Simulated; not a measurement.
# V_P (+3) in a 54-atom cell of BP (F-43m), part 2 of 2

How does the lattice of BP (F-43m) respond to V_P at charge +3, and which states lie at the filling edge? The model is a cell of 54 host atoms with 1 P taken out.

Plane-wave PAW DFT, r2SCAN and PBEsol; relaxation and single points of a defect supercell at fixed charge in a uniform background.

So far: The starting structure; Relaxation, r2SCAN.

## Step 3: Single point on the relaxed structure

Level of this step: plane-wave PAW DFT, r2SCAN; single point of a charged defect supercell on the structure relaxed with r2SCAN; PAW set soft_1.

This run also reports how far each state near the gap is spread, and the spin density at the nuclei.

The input, qp3_M2.point/input.yaml:

```yaml
crystal:
  checkpoint: "../qp3_M2.relax.run"
  host: checkpoint
total_charge: 3
basis:
  ecutwfc: 500
  xc_grid: 2
hamiltonian:
  xc: r2scan
  pseudopotentials: { kind: paw, paw: { folder: soft_1 } }
kpoints:
  mp_grid: { grid: [2, 2, 2], shift: [0.5, 0.5, 0.5] }
magnetization:
  spin_polarized: true
  initial_magnetization: 2
  spin_locking: { lock_magnetization: hard }
scf:
  occupations: { method: fixed }
  max_iter: 60
output:
  forces: true
  eigenvalues: true
  charged_corrections:
    epsilon: 9.31
    static_epsilon: 9.42
    defect_position: [0.25, 0.583333, 0.583333]
  eigenstates: { localisation: true }
  populations: true
  efg: {}
  band_densities: [{ bands: [v1, v1] }, { bands: [c1, c1] }]
  write_density: true
  write_potential: true
  volumetric_format: npy
  elf: true
checkpoint:
  read: "../qp3_M2.relax.run"
  write: "../qp3_M2.point.run"
  compress: false
  write_wavefunctions: false
  write_every: 100000
```

Started as:

```
$ dft run input.yaml --threads 4 --pin off --max-ram 7536MiB --backend cpu --events-out ev --progress --plain --runs-dir out
```

Numbers of over 12 decimals in the logs are rounded to 6 here.

The program printed:

```text
[...]
crystal.checkpoint: the structure is that of <dir>, a `relax` run, at its step 6: its result, under r2scan at a charge of 3 e; 53 atoms read, 0 with a starting moment; crystal.structure_sha256 for this input is
[...]
Crystal: 53 atoms, lattice volume = 630.129 Å³
Basis set: ecut = 500 eV, 16049 PW (Γ), exchange–correlation on 144×144×144 points (8 copies of the dense FFT grid, shifted against one another)
Bands: 158, of which v1, the nominal top of the filled ones, is band 104 counted from 1 (103 counted from 0)
Symmetry: 1 space group operations
[...]
k-points: 4 of 8 (time reversal used)
[...]
Stability of the state it starts from, as read at its close in the collinear treatment: not read, because the mixer in use, unlike msr1, does not test its closes by its own steps (another_mixer); its run was given moments
Starting moments: Σ|m| = 2 μB on 53 of 53 sites; this step starts from the density that it was given
[...]
SCF iter   1: F=—  HF=-24012.068225 eV  |F-HF|=—  |Δ(HF+E_count)|=         —  Δρ=4.97e-7 (↑4.97e-7 ↓4.92e-7)  dr2=9.39e-9  dr2_τ=2.67e-11  dr2_m=1.40e-11  M=2.000 μB ∫|m|=2.119 μB  β_m=1.20  ethr=1.43e-11  ⟨swp⟩=3.4  Hψ=2946  notcnv=0
[...]
SCF iter   2: F=-24012.068225 eV  HF=-24012.068225 eV  |F-HF|=9.06e-10  |Δ(HF+E_count)|=   1.07e-9  Δρ=3.85e-7 (↑3.85e-7 ↓3.83e-7)  dr2=5.69e-9  dr2_τ=1.59e-11  dr2_m=1.75e-12  M=2.000 μB ∫|m|=2.119 μB  ethr=4.52e-12  ⟨swp⟩=7.5  Hψ=5530  notcnv=0
SCF 1 converged in 2 iterations: F = -24012.068225 eV  dr2 = 5.69e-9
[...]
this state was not tested for a lower state beside it, because the mixer in use, unlike msr1, does not test its closes by its own steps (another_mixer; see scf.mixing.algorithm and scf.lower_state_search)
SCF converged after 2 iterations
Magnetization: 2.0000 μB (105.0000 up, 103.0000 down)
Absolute magnetization: 2.1214 μB (∫|ρ↑−ρ↓|, with the PAW one-centre terms)
[...]
Per-site moments (μB) at R_I (Å): [(0.019211, 0.804073), (0.00912456, 0.805428), (0.018130, 0.802550), [... 50 left out ...]
Free energy (F): -24012.068225 eV
[...]
Internal energy: -24012.068225 eV  (E = F + TS)
E sigma→0 (E₀):  -24012.068225 eV
Fermi energy:    8.277264 (↑ 8.359130, ↓ 8.178375) eV
[...]
--- Forces (eV/Å), atoms counted from 1 ---
  atom   1  B     -0.00341140    -0.00388052    -0.00063946
  atom   2  P     -0.00949304     0.00156118    -0.00318803
  [... 1 atom left out ...]
  atom   4  P      0.00803899     0.00750120     0.00630874
  [... 3 atoms left out ...]
  atom   8  P      0.00985323     0.00546613     0.01167007
  [... 6 atoms left out ...]
  atom  15  P     -0.00305687     0.00753419    -0.00317334
  atom  16  B      0.00237531     0.00371714     0.00410832
  [... 11 atoms left out ...]
  atom  28  B      0.00290020     0.00181638     0.00394679
  [... 3 atoms left out ...]
  atom  32  B      0.00468224     0.00321369     0.00155455
  [... 1 atom left out ...]
  atom  34  B     -0.00687085    -0.00676983    -0.00359661
  [... 10 atoms left out ...]
  atom  45  P      0.00952237     0.00562392     0.00431540
  [... 1 atom left out ...]
  atom  47  P     -0.00624755    -0.00220482     0.01010806
  [... 3 atoms left out ...]
  atom  51  P     -0.00389733     0.00973618    -0.00953559
  [... 2 atoms left out ...]
  max |Σ_I F_I| component: 2.41e-3 eV/Å
--- PAW observables at the nuclei: V_zz in 10²¹ V/m², potentials from the cell's mean, atoms counted from 1 ---
  [... 6 lines on atoms farther from the defect left out ...]
  atom   4  P  V_zz =    +1.180032   η = 0.0952   by run symmetry: allowed
            electrostatic potential = -1494.549016 V   contact ρ = 16084.040407 e/Å³   contact ρ_s (e/Å³): all electrons -0.024517, valence -0.021480
  [... 6 lines on atoms farther from the defect left out ...]
  atom   8  P  V_zz =    +1.184228   η = 0.0915   by run symmetry: allowed
[...]
atom  15  P  V_zz =    +1.040389   η = 0.2087   by run symmetry: allowed
[...]
atom  16  B  V_zz =    +3.125869   η = 0.0264   by run symmetry: allowed
[...]
atom  28  B  V_zz =    +3.125774   η = 0.0262   by run symmetry: allowed
[...]
atom  32  B  V_zz =    +3.126161   η = 0.0263   by run symmetry: allowed
[...]
atom  34  B  V_zz =    +2.875498   η = 0.0004   by run symmetry: allowed
[...]
atom  45  P  V_zz =    +1.185389   η = 0.0937   by run symmetry: allowed
[...]
atom  47  P  V_zz =    +1.467539   η = 0.6323   by run symmetry: allowed
[...]
atom  51  P  V_zz =    +1.474132   η = 0.6317   by run symmetry: allowed
[...]
--- Charged-cell corrections in eV (Makov–Payne, q = +3.000 e, ε = 9.310 of the electrons, 9.420 with the ions) ---
[...]
E_corr1          = +2.344829  (monopole, q²α_M/2εL)
  F Makov-Payne    = n/a  (the rows are of the electrons' constant alone; dft place-levels tells what screens the charge)
[...]
--- Band table (eV; the first three rows and the last of 8) ---
[...]
[... further k-points left out ...]
--- Löwdin populations: 53 sites ---
  site symbol       q [e]    m [muB]
     0      B      3.5906     0.0301
     1      P      4.2522     0.0113
  [... 1 atom left out ...]
     3      P      4.2429     0.0065
  [... 3 atoms left out ...]
     7      P      4.2429     0.0065
  [... 6 atoms left out ...]
    14      P      4.2415     0.0009
    15      B      3.3538     0.1816
  [... 11 atoms left out ...]
    27      B      3.3538     0.1817
  [... 3 atoms left out ...]
    31      B      3.3538     0.1815
  [... 1 atom left out ...]
    33      B      3.3757     0.2607
  [... 10 atoms left out ...]
    44      P      4.2429     0.0064
  [... 1 atom left out ...]
    46      P      4.2425     0.0049
  [... 3 atoms left out ...]
    50      P      4.2424     0.0049
  [... 2 atoms left out ...]
  spilling = 0.008530 (of n_electrons = 208.000000)
--- Band densities, each state counted as filled ---
  window                                       electrons  max residual (eV)  cut levels
  bands: [v1, v1]                    1.000000 + 1.000000             1.6e-5           2
  bands: [c1, c1]                    1.000000 + 1.000000             2.1e-5           2
```

Elapsed: 58 s, on 4 threads of Intel Xeon Platinum 8259CL at 2.50GHz (Skylake/Cascade Lake), shared host; peak memory 2.9 GiB.

States next to the filling edge at the first k-point, on the run's own zero (eigenstates.tsv). The participation number counts the atoms that a state is spread over, of 53; bands count from 0.

| spin | band | energy (eV) | occupation | participation | largest share on | share |
| --- | --- | --- | --- | --- | --- | --- |
| down | 97 | 7.247 | 1.00 | 36.1 | P2 | 0.06 |
| down | 98 | 7.398 | 1.00 | 45.0 | B18 | 0.03 |
| down | 99 | 7.623 | 1.00 | 47.4 | B14 | 0.04 |
| down | 100 | 7.623 | 1.00 | 47.4 | B26 | 0.03 |
| down | 101 | 7.629 | 1.00 | 45.1 | B9 | 0.04 |
| down | 102 | 8.178 | 1.00 | 10.9 | B16 | 0.15 |
| down | 103 | 8.468 | 0.00 | 45.7 | B9 | 0.04 |
| down | 104 | 8.469 | 0.00 | 45.7 | B9 | 0.04 |
| down | 105 | 10.364 | 0.00 | 8.2 | B34 | 0.32 |
| down | 106 | 10.649 | 0.00 | 20.9 | B16 | 0.16 |
| down | 107 | 10.649 | 0.00 | 20.9 | B28 | 0.15 |
| up | 99 | 7.534 | 1.00 | 46.9 | B14 | 0.03 |
| up | 100 | 7.534 | 1.00 | 47.0 | B26 | 0.03 |
| up | 101 | 7.583 | 1.00 | 45.9 | B9 | 0.04 |
| up | 102 | 7.644 | 1.00 | 12.4 | B34 | 0.15 |
| up | 103 | 8.342 | 1.00 | 45.2 | B9 | 0.04 |
| up | 104 | 8.342 | 1.00 | 45.2 | B9 | 0.04 |
| up | 105 | 9.847 | 0.00 | 6.4 | B34 | 0.37 |
| up | 106 | 10.316 | 0.00 | 9.8 | B16 | 0.24 |
| up | 107 | 10.316 | 0.00 | 9.8 | B32 | 0.27 |
| up | 108 | 10.884 | 0.00 | 49.1 | B16 | 0.04 |
| up | 109 | 10.884 | 0.00 | 49.1 | B28 | 0.04 |

Under r2SCAN at the first k-point of a 2×2×2 shifted mesh, the highest filled state is spin up, spread over 45 of 53 atoms, and the lowest empty one, 0.13 eV above it, is spin down, spread over 46 of 53 atoms.

Löwdin populations of the atoms near the centre, and their excess over far atoms of the same element, which can also hold differences between inequivalent host sites (the log counts sites from 0):

| atom | distance from the centre (Å) | electrons | excess |
| --- | --- | --- | --- |
| B34 | 2.23 | 3.376 | -0.197 |
| B16 | 2.24 | 3.354 | -0.219 |
| B32 | 2.24 | 3.354 | -0.219 |
| B28 | 2.25 | 3.354 | -0.219 |
| P45 | 3.20 | 4.243 | -0.006 |
| P51 | 3.20 | 4.242 | -0.007 |
| P47 | 3.21 | 4.242 | -0.007 |
| P8 | 3.21 | 4.243 | -0.006 |

The largest moments in the atoms' spheres: B34 0.09, B28 0.06, B16 0.06, B32 0.06, B9 0.03, B10 0.02 μB.

Contact couplings A = (2/3) μ0 ge μB gN μN ρs / (2S h), for each element's most abundant magnetic isotope:

| atom | isotope | distance from the centre (Å) | contact spin density (e/Å³) | A (MHz) |
| --- | --- | --- | --- | --- |
| B34 | 11B | 2.23 | 0.203 | 21.6 |
| B28 | 11B | 2.25 | 0.196 | 20.8 |
| B32 | 11B | 2.24 | 0.196 | 20.8 |
| B16 | 11B | 2.24 | 0.196 | 20.8 |
| B22 | 11B | 4.94 | 0.0762 | 8.1 |
| B30 | 11B | 4.94 | 0.0761 | 8.1 |
| B52 | 11B | 4.94 | 0.0761 | 8.1 |
| P15 | 31P | 3.21 | -0.0565 | -7.6 |
| P11 | 31P | 3.21 | -0.0564 | -7.6 |
| P27 | 31P | 3.21 | -0.0564 | -7.6 |

Spin density in the ac plane at fractional y = 0.583, through the centre, with atoms of P within 0.45 Å of it.

Values in units of 1e-2 e/Å³, 13 rows by 16 columns, each cell a mean:
```
 0.2  0.7  0.8  0.3  0.1  0.1  0.3  0.6  0.5  0.1  0.0  0.2  0.5  0.6  0.1 -0.1
-0.1  0.0  0.1 -0.2 -0.1  0.1  0.0  0.1  0.1  0.2  0.3  0.1  0.0  0.1  0.1  0.0
 0.5  0.3  0.2  0.4  0.5  0.3  0.4  0.3  0.0  0.3  0.7  0.3  0.0  0.2  0.4  0.4
 1.9  1.7  0.9  1.0  2.2  2.8  0.8  0.4  0.2  0.0  0.5  0.5  0.1  0.2  0.3  0.3
 1.5  2.3  1.4  1.1  1.8  3.3  2.6  0.5  0.1 -0.1  0.3  0.8  0.6  0.4  0.1 -0.2
 0.3  0.8  0.9  1.0  1.1  1.4  1.4  0.6 -0.2  0.0  0.2  0.3  0.3  0.2  0.0  0.0
 0.4  0.1  0.3  0.7  1.2  1.3  0.8  0.3  0.0  0.4  0.7  0.1  0.0  0.0  0.1  0.8
 1.0  0.4  0.1  0.4  1.5  2.5  1.6  0.4  0.0  0.3  1.0  0.7  0.2  0.0  0.0  0.6
 0.6  1.0  0.6  0.1  0.3  1.2  1.4  0.6  0.0 -0.1  0.3  0.9  0.8  0.4  0.0  0.0
-0.1  0.3  0.5  0.2 -0.1 -0.1  0.3  0.4  0.1  0.0 -0.1  0.1  0.4  0.4  0.1  0.0
 0.1  0.0  0.0  0.0  0.3  0.3  0.3  0.3  0.1  0.3  0.6  0.2  0.0  0.0  0.1  0.5
 0.7  0.1  0.0  0.2  0.5  0.4  0.1  0.0  0.0  0.2  0.7  0.5  0.1  0.0  0.1  0.7
 1.0  0.8  0.3  0.2  0.6  0.8  0.6  0.4  0.2  0.0  0.3  0.6  0.6  0.4  0.0  0.2
```
Columns run along a (9.6 Å), rows up along c (9.6 Å). Atoms in or near the plane, at fractional coordinates: P at (0.25, 0.25), P at (0.25, 0.92), P at (0.59, 0.25), P at (0.59, 0.58), P at (0.58, 0.92), P at (0.92, 0.25), P at (0.92, 0.58), P at (0.92, 0.92).

ELF of down spins in the ac plane at fractional y = 0.583, through the centre, with atoms of P within 0.45 Å of it. It is the smooth field of the valence electrons, not physical close to the nuclei.

Ten even steps from '_' (0.01) to '@' (0.92), each cell a mean:
```
@@**##@@@@++::##@@%%**##@@@@++::##@@@@**##@@@@++::**@@
@@##++##@@==__..**%%##++##@@++____**@@##++##%%==____**
****--==****..__::****----**++..__::****----**++::__::
##**::..::++####%%##++::__::++########++::__::++######
@@##--____--##@@@@@@##--____::**@@@@@@**::____::**@@@@
@@%%++..____==%%@@@@##==::....--**%%%%##==::..::==##%%
##**++::____..==******##**++==++****++++****++++**####
##++--::______..::--**%%@@%%**##%%%%**++##@@%%**##@@@@
@@##==..__________::++%%@@@@++::**@@%%**##@@@@++::**@@
@@%%++::____________--**%%@@++__..**%%##++##@@++__..**
****==..______________::++**++..__::****----**++::__::
##**--__________________..--++########++::__::++**####
@@##--______..........______::**@@@@@@**::____::**%%@@
%%**==::..::====--::====--::::==**%%%%##==::..::==**%%
++++****++++##%%**==++%%##**++******++++****++++******
**++##@@%%**##@@@@##**%%@@%%**##@@%%**++##@@%%**##@@%%
@@**##@@@@++::**@@@@##%%@@@@++::**@@@@**##@@@@++::**@@
@@##++##@@==__..**@@##**%%@@++____**%%##++##@@++__..**
****----****..__::****====****::__::****----**++::__::
##++::__::++########++::..::++**######++::__::++######
@@**::____::**@@@@@@**::____::++%%@@@@**::____::**%%@@
%%##==::....--**%%%%**==::....--**%%%%##==::....--**%%
++++****++++******++++****++==******++++****++++******
**==##@@%%**##@@%%**++##@@%%**##@@%%**++##@@%%**##@@%%
```
Columns run along a (9.6 Å), rows up along c (9.6 Å). Atoms in or near the plane, at fractional coordinates: P at (0.25, 0.25), P at (0.25, 0.92), P at (0.59, 0.25), P at (0.59, 0.58), P at (0.58, 0.92), P at (0.92, 0.25), P at (0.92, 0.58), P at (0.92, 0.92).

Valence density in the ac plane at fractional y = 0.583, through the centre, with atoms of P within 0.45 Å of it. It is the smooth field of the valence electrons, not physical close to the nuclei.

Values in e/Å³, 13 rows by 16 columns, each cell a mean:
```
0.56 0.43 0.70 0.48 0.54 0.63 0.42 0.60 0.64 0.42 0.71 0.46 0.47 0.71 0.38 0.68
0.48 0.19 0.26 0.46 0.47 0.58 0.25 0.20 0.43 0.44 0.58 0.36 0.17 0.35 0.49 0.52
0.46 0.14 0.06 0.18 0.52 0.64 0.30 0.11 0.15 0.44 0.68 0.38 0.12 0.12 0.36 0.68
0.39 0.15 0.04 0.05 0.15 0.37 0.45 0.36 0.29 0.35 0.49 0.47 0.33 0.28 0.36 0.50
0.44 0.15 0.05 0.03 0.04 0.12 0.32 0.64 0.67 0.57 0.67 0.48 0.55 0.70 0.54 0.74
0.47 0.14 0.05 0.03 0.03 0.04 0.08 0.26 0.52 0.28 0.56 0.38 0.26 0.50 0.35 0.44
0.51 0.15 0.05 0.04 0.04 0.04 0.04 0.06 0.21 0.56 0.72 0.37 0.11 0.14 0.43 0.73
0.50 0.29 0.17 0.15 0.17 0.17 0.16 0.15 0.18 0.31 0.52 0.44 0.24 0.17 0.25 0.47
0.52 0.52 0.63 0.52 0.58 0.50 0.45 0.55 0.55 0.59 0.62 0.50 0.55 0.61 0.54 0.64
0.53 0.34 0.58 0.44 0.39 0.67 0.41 0.51 0.62 0.27 0.64 0.43 0.37 0.64 0.30 0.54
0.49 0.16 0.16 0.42 0.62 0.60 0.25 0.15 0.32 0.56 0.65 0.36 0.13 0.22 0.49 0.66
0.51 0.22 0.11 0.18 0.44 0.55 0.30 0.13 0.14 0.33 0.57 0.40 0.17 0.12 0.25 0.54
0.51 0.48 0.46 0.43 0.50 0.51 0.48 0.46 0.43 0.48 0.53 0.49 0.46 0.44 0.46 0.53
```
Columns run along a (9.6 Å), rows up along c (9.6 Å). Atoms in or near the plane, at fractional coordinates: P at (0.25, 0.25), P at (0.25, 0.92), P at (0.59, 0.25), P at (0.59, 0.58), P at (0.58, 0.92), P at (0.92, 0.25), P at (0.92, 0.58), P at (0.92, 0.92).

## Step 4: Single point on the relaxed structure, PBEsol

PBEsol on the same structure is run to see how far the result rests on the functional, though not on the errors that semilocal functionals share.

The input, qp3_M2.pbesol/input.yaml:

```yaml
crystal:
  checkpoint: "../qp3_M2.relax.run"
  host: checkpoint
total_charge: 3
basis:
  ecutwfc: 420
  xc_grid: 2
hamiltonian:
  xc: pbesol
  pseudopotentials: { kind: paw, paw: { folder: soft_1 }, xc_functional: pbe }
kpoints:
  mp_grid: { grid: [2, 2, 2], shift: [0.5, 0.5, 0.5] }
magnetization:
  spin_polarized: true
  initial_magnetization: 2
  spin_locking: { lock_magnetization: hard }
scf:
  occupations: { method: fermi_dirac, width: 0.01 }
  max_iter: 60
output:
  forces: true
  eigenvalues: true
  charged_corrections:
    epsilon: 9.31
    static_epsilon: 9.42
    defect_position: [0.25, 0.583333, 0.583333]
checkpoint:
  write: "../qp3_M2.pbesol.run"
  compress: false
  write_wavefunctions: false
  write_every: 100000
```

The program printed:

```text
[...]
Crystal: 53 atoms, lattice volume = 630.129 Å³
Basis set: ecut = 420 eV, 12339 PW (Γ), exchange–correlation on 144×144×144 points (8 copies of the dense FFT grid, shifted against one another)
Bands: 158, of which v1, the nominal top of the filled ones, is band 104 counted from 1 (103 counted from 0)
Symmetry: 1 space group operations
[...]
k-points: 4 of 8 (time reversal used)
[...]
Starting moments: Σ|m| = 2 μB on 53 of 53 sites
[...]
SCF iter   1: F=—  HF=-23425.126134 eV  |F-HF|=—  |Δ(HF+E_count)|=         —  Δρ=4.39e-2 (↑4.39e-2 ↓4.34e-2)  dr2=5.37e1  dr2_m=3.01e-2  M=2.000 μB ∫|m|=2.000 μB  β_m=0.30  ethr=3.10e-3  ⟨swp⟩=7.0  Hψ=6445  notcnv=0  defer=151
[...]
[... 1 atom left out ...]
  atom   4  P     -0.02051415    -0.03156897    -0.02204244
  [... 3 atoms left out ...]
  atom   8  P     -0.01879145    -0.02308754    -0.02765135
  [... 6 atoms left out ...]
  atom  15  P      0.01194803    -0.04399906     0.01204308
  atom  16  B     -0.00791335     0.01654530     0.01696881
  [... 11 atoms left out ...]
  atom  28  B      0.01566292    -0.00841059     0.01666748
  [... 3 atoms left out ...]
  atom  32  B      0.01745081     0.01588701    -0.00867827
  [... 1 atom left out ...]
  atom  34  B      0.00482838     0.00479823     0.00785425
  [... 10 atoms left out ...]
  atom  45  P     -0.02968714    -0.02271439    -0.02407089
  [... 1 atom left out ...]
  atom  47  P      0.01427197     0.03206541    -0.01916590
  [... 3 atoms left out ...]
  atom  51  P      0.01664922    -0.01948694     0.02506247
  [... 2 atoms left out ...]
  max |Σ_I F_I| component: 5.99e-6 eV/Å
[...]
E_corr1          = +2.344829  (monopole, q²α_M/2εL)
[...]
--- Band table (eV; the first three rows and the last of 8) ---
[...]
[... further k-points left out ...]
[key lines of the parts left out:]
SCF converged after 10 iterations
Magnetization: 2.0000 μB (105.0000 up, 103.0000 down)
Free energy (F): -23407.296550 eV
Fermi energy:    8.283405 (↑ 8.819546, ↓ 8.064296) eV
```

Elapsed: 49 s, on 4 threads; peak memory 2.4 GiB.

The column dr2 measures how far the density is from self-consistency, as an energy; F and HF (Harris–Foulkes) agree once it is small.

Under PBEsol at a 2×2×2 shifted mesh the largest force component on this structure is 0.04 eV/Å.

The largest moments in the atoms' spheres: B34 0.07, B28 0.06, B16 0.06, B32 0.06, B9 0.03, B36 0.02 μB.

From the caveats of place-levels on the r2SCAN run of this state at a 2×2×2 shifted mesh, each cut to its opening words:

- charge +3 (2 μB): it parts from the run at its places by a charge that spreads by about 1.9 Å along one vector (1.4 Å or more is wide), by its potential at epsilon 9.31, taken [...]
- charge +3 (2 μB): its alignment with the host at atomic sites is doubtful: the mean over the far sites moves by -0.1503 eV from their farther parts to their nearer, more than [...]
- charge +3 (2 μB): its moments are held at its close (magnetization.spin_locking), by a field of 0.082 eV a Bohr magneton, and its energy and levels are of the state that this [...]
- charge +3 (2 μB): flagged: stability check not made

## Step 5: What came out

| Property | Result |
| --- | --- |
| charge | +3 |
| total moment | 2.00 μB, locked in the input |
| energy over the lowest state of this charge, uncorrected | 0.27 eV |
| energy gained in the first finished relaxation of this state as set up | 2.58 eV, from the randomly displaced start |
| largest displacement from the ideal sites (r2SCAN) | 0.28 Å |
| atoms nearest to the centre (r2SCAN) | B 2.23, B 2.24, B 2.24, B 2.25, P 3.20, P 3.20, P 3.21, P 3.21, P 3.21, P 3.21, P 3.21, P 3.21, P 3.21, P 3.21 Å |
| highest filled state at the first k-point | spin up, spread over 45 of 53 atoms |
| lowest empty state at the first k-point | 0.13 eV above it, spin down, spread over 46 of 53 atoms |

In words: At charge +3 the cell relaxes by 2.58 eV from its start (a figure that depends in part on that start) in its first finished relaxation; after the last one (r2SCAN) atoms stand up to 0.28 Å from the ideal sites; at the first k-point the highest filled state is spread over 45 of 53 atoms and the lowest empty one lies 0.13 eV above it. place-levels (r2SCAN) holds charge +3 at 0 μB (lowest) and 2 μB (0.08 eV over the lowest), and puts (+3/+2) at -0.03 eV (with band filling) (no change of the lowest state) above the valence top, with a gap of 1.41 eV. Another run of this charge, with another spin or start, lies 0.27 eV lower under r2SCAN at a 2×2×2 shifted mesh, so this is not the ground state. The energy fell by 2.578 eV from the randomly displaced start; against the sites as typed, B32 ends farthest off, by 0.28 Å, once the mean shift is taken out. Under r2SCAN the spin or a carrier reads as spread out; as far as it is, those hyperfine couplings shrink as the cell grows and aren't those of a centre alone. What this leaves open: r2SCAN makes the gap too small and tends to spread out bound carriers.

[Logs are printed without paths, hosts, clocks, repeated set-up lines and the standing remarks that a program may print on its own settings, such as how far it seeks lower states.]

[Hosts, paths, dates, database ids (printed as entryN), source tags and the programs' standing remarks are cut or masked in the printed files.]

[A defect's name tells the site on which it was built; relaxed atoms can leave that site.]

[For some hosts the program warned that the k-mesh of the response run may be too coarse for force constants and the static dielectric constant; such warnings are not shown here.]
